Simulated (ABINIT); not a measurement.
# AgCl (Pm-3m): changed settings of a GW run in ABINIT, part 2 of 2

A base run on AgCl (Pm-3m), then changed inputs.

ABINIT 10.8.3; LDA and many-body steps on it, plane waves. Known limits of the many-body steps: not at the basis limit; d shell near the gap, gap tends to lie low; no spin-orbit coupling; coarse k mesh.

So far. Step 2 (Screening, 4×4×4 mesh, 62 bands, screening to 141.5 eV): Local fields lower ε∞ by 5 %. On a Γ-centred mesh this coarse the value itself is usually too large, while a short band sum pulls it down. Step 3 (Base): The gap on the mesh goes from 0.27 eV to 1.70 eV, a correction of +1.43 eV.

**4. Scissors in G**

Level of this step: G0W0 on LDA, plane waves, norm-conserving pseudopotentials (ABINIT).

run.abi reads:

```
acell 3*1.0 Angstrom
rprim 
  3.433973000000 0.000000000000 0.000000000000
  0.000000000000 3.433973000000 0.000000000000
  0.000000000000 0.000000000000 3.433973000000
ntypat 2
znucl 47 17
natom 2
typat 1 2
xred 
  0.000000000000 0.000000000000 0.000000000000
  0.500000000000 0.500000000000 0.500000000000
pp_dirpath "pseudos"
pseudos "Ag.upf, Cl.upf"
ecut 39
ngkpt 4 4 4
nshiftk 1
shiftk 0 0 0
kptopt 1
chksymbreak 0
istwfk *1
occopt 1
irdwfk 1
optdriver 4
nband 62
gwcalctyp 0
ecutsigx 39
symsigma 1
nkptgw 2
kptgw 
  0.5000000000 0.0000000000 0.0000000000
  0.0000000000 0.0000000000 0.0000000000
bdgw 
  12 15
  11 16
ecuteps 5.2
irdscr 1
ppmodel 1
mbpt_sciss 1.0 eV
indata_prefix "in"
outdata_prefix "out"
tmpdata_prefix "tmp"
```

On the command line:

```sh
> OMP_NUM_THREADS=1 mpirun -n 4 abinit run.abi > log
```

The program printed:

```text
.Version 10.8.3 of ABINIT. v10.8.2 released Aug 2026.

 Symmetries : space group Pm -3 m (#221); Bravais cP (primitive cubic)
[... echo of the input left out ...]
== DATASET  1 ==================================================================
-   mpi_nproc: 4, omp_nthreads: 1 (-1 if OMP is not activated)

--- !DatasetInfo
iteration_state: {dtset: 1, }
dimensions: {natom: 2, nkpt: 10, mband: 62, nsppol: 1, nspinor: 1, nspden: 1, mpw: 3197, }
cutoff_energies: {ecut:  39.0, pawecutdg:  -1.0, }
electrons: {nelect:   2.60000000E+01, charge:   0.00000000E+00, occopt:   1.00000000E+00, tsmear:   1.00000000E-02, }

 SIGMA: Calculation of the GW corrections

 Based on a program developped by R.W. Godby, V. Olevano, G. Onida, and L. Reining.
 Incorporated in ABINIT by V. Olevano, G.-M. Rignanese, and M. Torrent.
.Using double precision arithmetic ; gwpc =  8

[... cell and pseudopotentials left out ...]
--------------------------------------------------------------------------------

 ==== K-mesh for the wavefunctions ====
 Number of points in the irreducible wedge :    10
[... list of points left out ...]
 Together with 48 symmetry operations and time-reversal symmetry
 yields    64 points in the full Brillouin Zone.

 ==== Q-mesh for screening function ====
 Number of points in the irreducible wedge :    10
[... list of points left out ...]
 Together with 48 symmetry operations and time-reversal symmetry
 yields    64 points in the full Brillouin Zone.

 vcoul_init : cutoff-mode = AUXILIARY_FUNCTION
 q-points for optical limit:   1
     1)      0.000010    0.000020    0.000030
 setmesh: FFT mesh size selected  =    40x   40x   40
          total number of points  =        64000

 Number of electrons calculated from density =   26.0000; Expected =   26.0000
[...]
max omega for Sigma on real axis  [eV]           0.00
 zcut for avoiding poles [eV]                     0.10
 scissor energy [eV]                              1.00

 EPSILON^-1 parameters (SCR file):
 dimension of the eps^-1 matrix on file            171
 dimension of the eps^-1 matrix used               171
 number of plane-waves for wavefunctions          3191
 number of bands                                    62
 number of q-points in IBZ                          10
 number of frequencies                               2
 number of real frequencies                          1
 number of imag frequencies                          1

 matrix elements of self-energy operator (all in [eV])

 Perturbative Calculation

--- !SelfEnergy_ee
iteration_state: {dtset: 1, }
kpoint     : [   0.500,    0.000,    0.000, ]
spin       : 1
KS_gap     :    4.617
QP_gap     :    6.100
Delta_QP_KS:    1.484
data: !SigmaeeData |
     Band     E0 <VxcDFT>   SigX SigC(E0)      Z dSigC/dE  Sig(E)    E-E0       E
       12   4.514 -18.976 -23.695   3.912   0.788  -0.269 -19.612  -0.636   3.879
       13   4.514 -18.976 -23.695   3.912   0.788  -0.269 -19.612  -0.636   3.879
       14   9.131 -10.713  -5.763  -4.135   0.823  -0.214  -9.865   0.848   9.979
[...]
--- !SelfEnergy_ee
iteration_state: {dtset: 1, }
kpoint     : [   0.000,    0.000,    0.000, ]
spin       : 1
KS_gap     :    1.787
QP_gap     :    3.396
Delta_QP_KS:    1.609
data: !SigmaeeData |
     Band     E0 <VxcDFT>   SigX SigC(E0)      Z dSigC/dE  Sig(E)    E-E0       E
[...]
15  13.687 -12.371  -7.117  -4.213   0.818  -0.223 -11.338   1.033  14.720
       16  13.687 -12.371  -7.117  -4.213   0.818  -0.223 -11.338   1.033  14.720

== END DATASET(S) ==============================================================
================================================================================

 -outvars: echo values of variables after computation  --------
           etotal      0.0000000000E+00
            nband          62
             nkpt          10
          spgroup         221
 [... the other variables as echoed above ...]

 Calculation completed.
```

Hardware: 4 MPI ranks of Arm Neoverse V2, shared host.

This step gave:

```yaml
g0w0_gap_on_the_points_computed: 1.814 eV
starting_gap_on_the_mesh: 0.2732 eV
k_of_the_valence_top: 0.5, 0, 0
k_of_the_conduction_bottom: 0, 0, 0
z_at_the_valence_top: 0.788
z_at_the_conduction_bottom: 0.821
least_direct_g0w0_gap_on_the_computed_points: 3.396 eV
```

**5. Another k mesh than the file's**

Changes to run.abi since step 4:

```diff
@@ -15,3 +15,3 @@
 ecut 39
-ngkpt 4 4 4
+ngkpt 5 5 5
 nshiftk 1
@@ -38,3 +38,2 @@
 ppmodel 1
-mbpt_sciss 1.0 eV
 indata_prefix "in"
```

The program printed:

```text
.Version 10.8.3 of ABINIT. v10.8.2 released Aug 2026.

 Symmetries : space group Pm -3 m (#221); Bravais cP (primitive cubic)
================================================================================
 Values of the parameters that define the memory need of the present run
     intxc =       0    ionmov =       0      iscf =       7    lmnmax =       6
     lnmax =       6     mgfft =      40  mpssoang =       3    mqgrid =    3001
     natom =       2  nloc_mem =       1    nspden =       1   nspinor =       1
    nsppol =       1      nsym =      48    n1xccc =    2501    ntypat =       2
    occopt =       1   xclevel =       1
-    mband =          62        mffmem =           1         mkmem =           3
       mpw =        3191          nfft =       64000          nkpt =          10
================================================================================
  Rough estimation (10% accuracy) of disk space for files :
================================================================================

--------------------------------------------------------------------------------
------------- Echo of variables that govern the present computation ------------
--------------------------------------------------------------------------------
 -outvars: echo values of preprocessed input variables --------
            acell      1.8897261259E+00  1.8897261259E+00  1.8897261259E+00 Bohr

             bdgw          12      15      11      16
      chksymbreak           0
             ecut      3.90000000E+01 Hartree
          ecuteps      5.20000000E+00 Hartree
         ecutsigx      3.90000000E+01 Hartree
          ecutwfn      3.90000000E+01 Hartree
-          fftalg         312
           irdscr           1
           irdwfk           1

[...]
SIGMA: Calculation of the GW corrections

 Based on a program developped by R.W. Godby, V. Olevano, G. Onida, and L. Reining.
 Incorporated in ABINIT by V. Olevano, G.-M. Rignanese, and M. Torrent.
.Using double precision arithmetic ; gwpc =  8

 Real(R)+Recip(G) space primitive vectors, cartesian coordinates (Bohr,Bohr^-1):
 R(1)=  6.4892685  0.0000000  0.0000000  G(1)=  0.1541006  0.0000000  0.0000000
 R(2)=  0.0000000  6.4892685  0.0000000  G(2)=  0.0000000  0.1541006  0.0000000
 R(3)=  0.0000000  0.0000000  6.4892685  G(3)=  0.0000000  0.0000000  0.1541006
 Unit cell volume ucvol=  2.7326703E+02 bohr^3
 Angles (23,13,12)=  9.00000000E+01  9.00000000E+01  9.00000000E+01 degrees

--- Pseudopotential description ------------------------------------------------
- Ag Generated using ONCVPSP code by D. R. Hamann
- 47.00000  19.00000  180309                  znucl, zion, pspdat
12 -1012 2 -1 1484                            pspcod,pspxc,lmax,lloc,mmax
     nproj     2     2     2
  pspatm : epsatm=   27.75151743
         --- l  ekb(1:nproj) -->
[...]
pspatm: atomic psp has been read  and splines computed

- Cl Generated using ONCVPSP code by D. R. Hamann
- 17.00000   7.00000  180309                  znucl, zion, pspdat
12 -1012 2 -1 1016                            pspcod,pspxc,lmax,lloc,mmax
     nproj     2     2     2
  pspatm : epsatm=    8.88507506
         --- l  ekb(1:nproj) -->
[...]
1    3.854313    1.104197
             2   -2.920207   -0.831515
 pspatm: atomic psp has been read  and splines computed

   9.52551405E+02                                ecore*ucvol(ha*bohr**3)
--------------------------------------------------------------------------------

--- !ERROR
message: |
    hdr%kptrlatt_orig: [4, 0, 0, 0, 4, 0, 0, 0, 4]
    dtset%kptrlatt_orig: [5, 0, 0, 0, 5, 0, 0, 0, 5]

--- !ERROR
message: |
    hdr%kptrlatt_orig: [4, 0, 0, 0, 4, 0, 0, 0, 4]
    dtset%kptrlatt_orig: [5, 0, 0, 0, 5, 0, 0, 0, 5]

--- from the log ---
hdr%kptrlatt_orig: [4, 0, 0, 0, 4, 0, 0, 0, 4]
    dtset%kptrlatt_orig: [5, 0, 0, 0, 5, 0, 0, 0, 5]
```

Hardware: 4 MPI ranks.

The run stopped with an error.

The program's words: hdr%kptrlatt_orig: [4, 0, 0, 0, 4, 0, 0, 0, 4] dtset%kptrlatt_orig: [5, 0, 0, 0, 5, 0, 0, 0, 5]

The fault put into this input: another k mesh than the file's.

**6. Side by side**

```csv
run,mesh,bands,screening cutoff (eV),DFT gap (eV),gap on the mesh (eV),direct (eV),ε∞ used
base,4×4×4,62,141.5,0.273,1.704,3.291,8.35
scissors in G,4×4×4,62,141.5,0.273,1.814,3.396,8.35
```

**7. What came out**

```
base          : 1.704 eV
scissors in G : 1.814 eV
known limits  : not at the basis limit; d shell near the gap, gap tends to lie low; no spin-orbit coupling; coarse k mesh
```

In words: Scissors in G: +0.110 eV against base (keys changed: mbpt_sciss). Bands and cutoff are finite, so the gap is not at the basis limit. The miss can reach some tenths of an eV and take either sign; the mesh is an error of its own. In the G0W0 runs levels were corrected at 2 k points alone, so a gap called «on the mesh» is the least over those, and an edge elsewhere would be missed. The 4×4×4 mesh is coarse for this cell, which bears on the long-range parts of exchange and screening. A d shell, filled or nearly so, lies near the gap. One-shot GW converges very slowly in bands there, not always from below, and on a semilocal start the gap tends to come out low; starts rich in exact exchange can overshoot instead. The many-body steps are scalar-relativistic: spin-orbit coupling is not in them.

[Paths, hosts, dates, memory and timing lines, banners, echoed tables and standing remarks are left out of the program output.]

[Logs are printed without paths, hosts, clocks, repeated set-up lines and the standing remarks that a program may print on its own settings, such as how far it seeks lower states.]

[Runs of the session that timed out or met a known fault of the program may be left out.]

[Hosts, paths, dates, database ids (printed as entryN), source tags and the programs' standing remarks are cut or masked in the printed files.]

[G0W0 gaps are taken among the corrected bands and points alone; a level outside them can change the order at an edge.]

[Where the unnamed code stands beside ABINIT at settings called matched, ABINIT's density can come from a denser mesh and the files from another edition; pairs whose starting gaps differed by over 0.03 eV were left out, so agreement reads better than it is.]
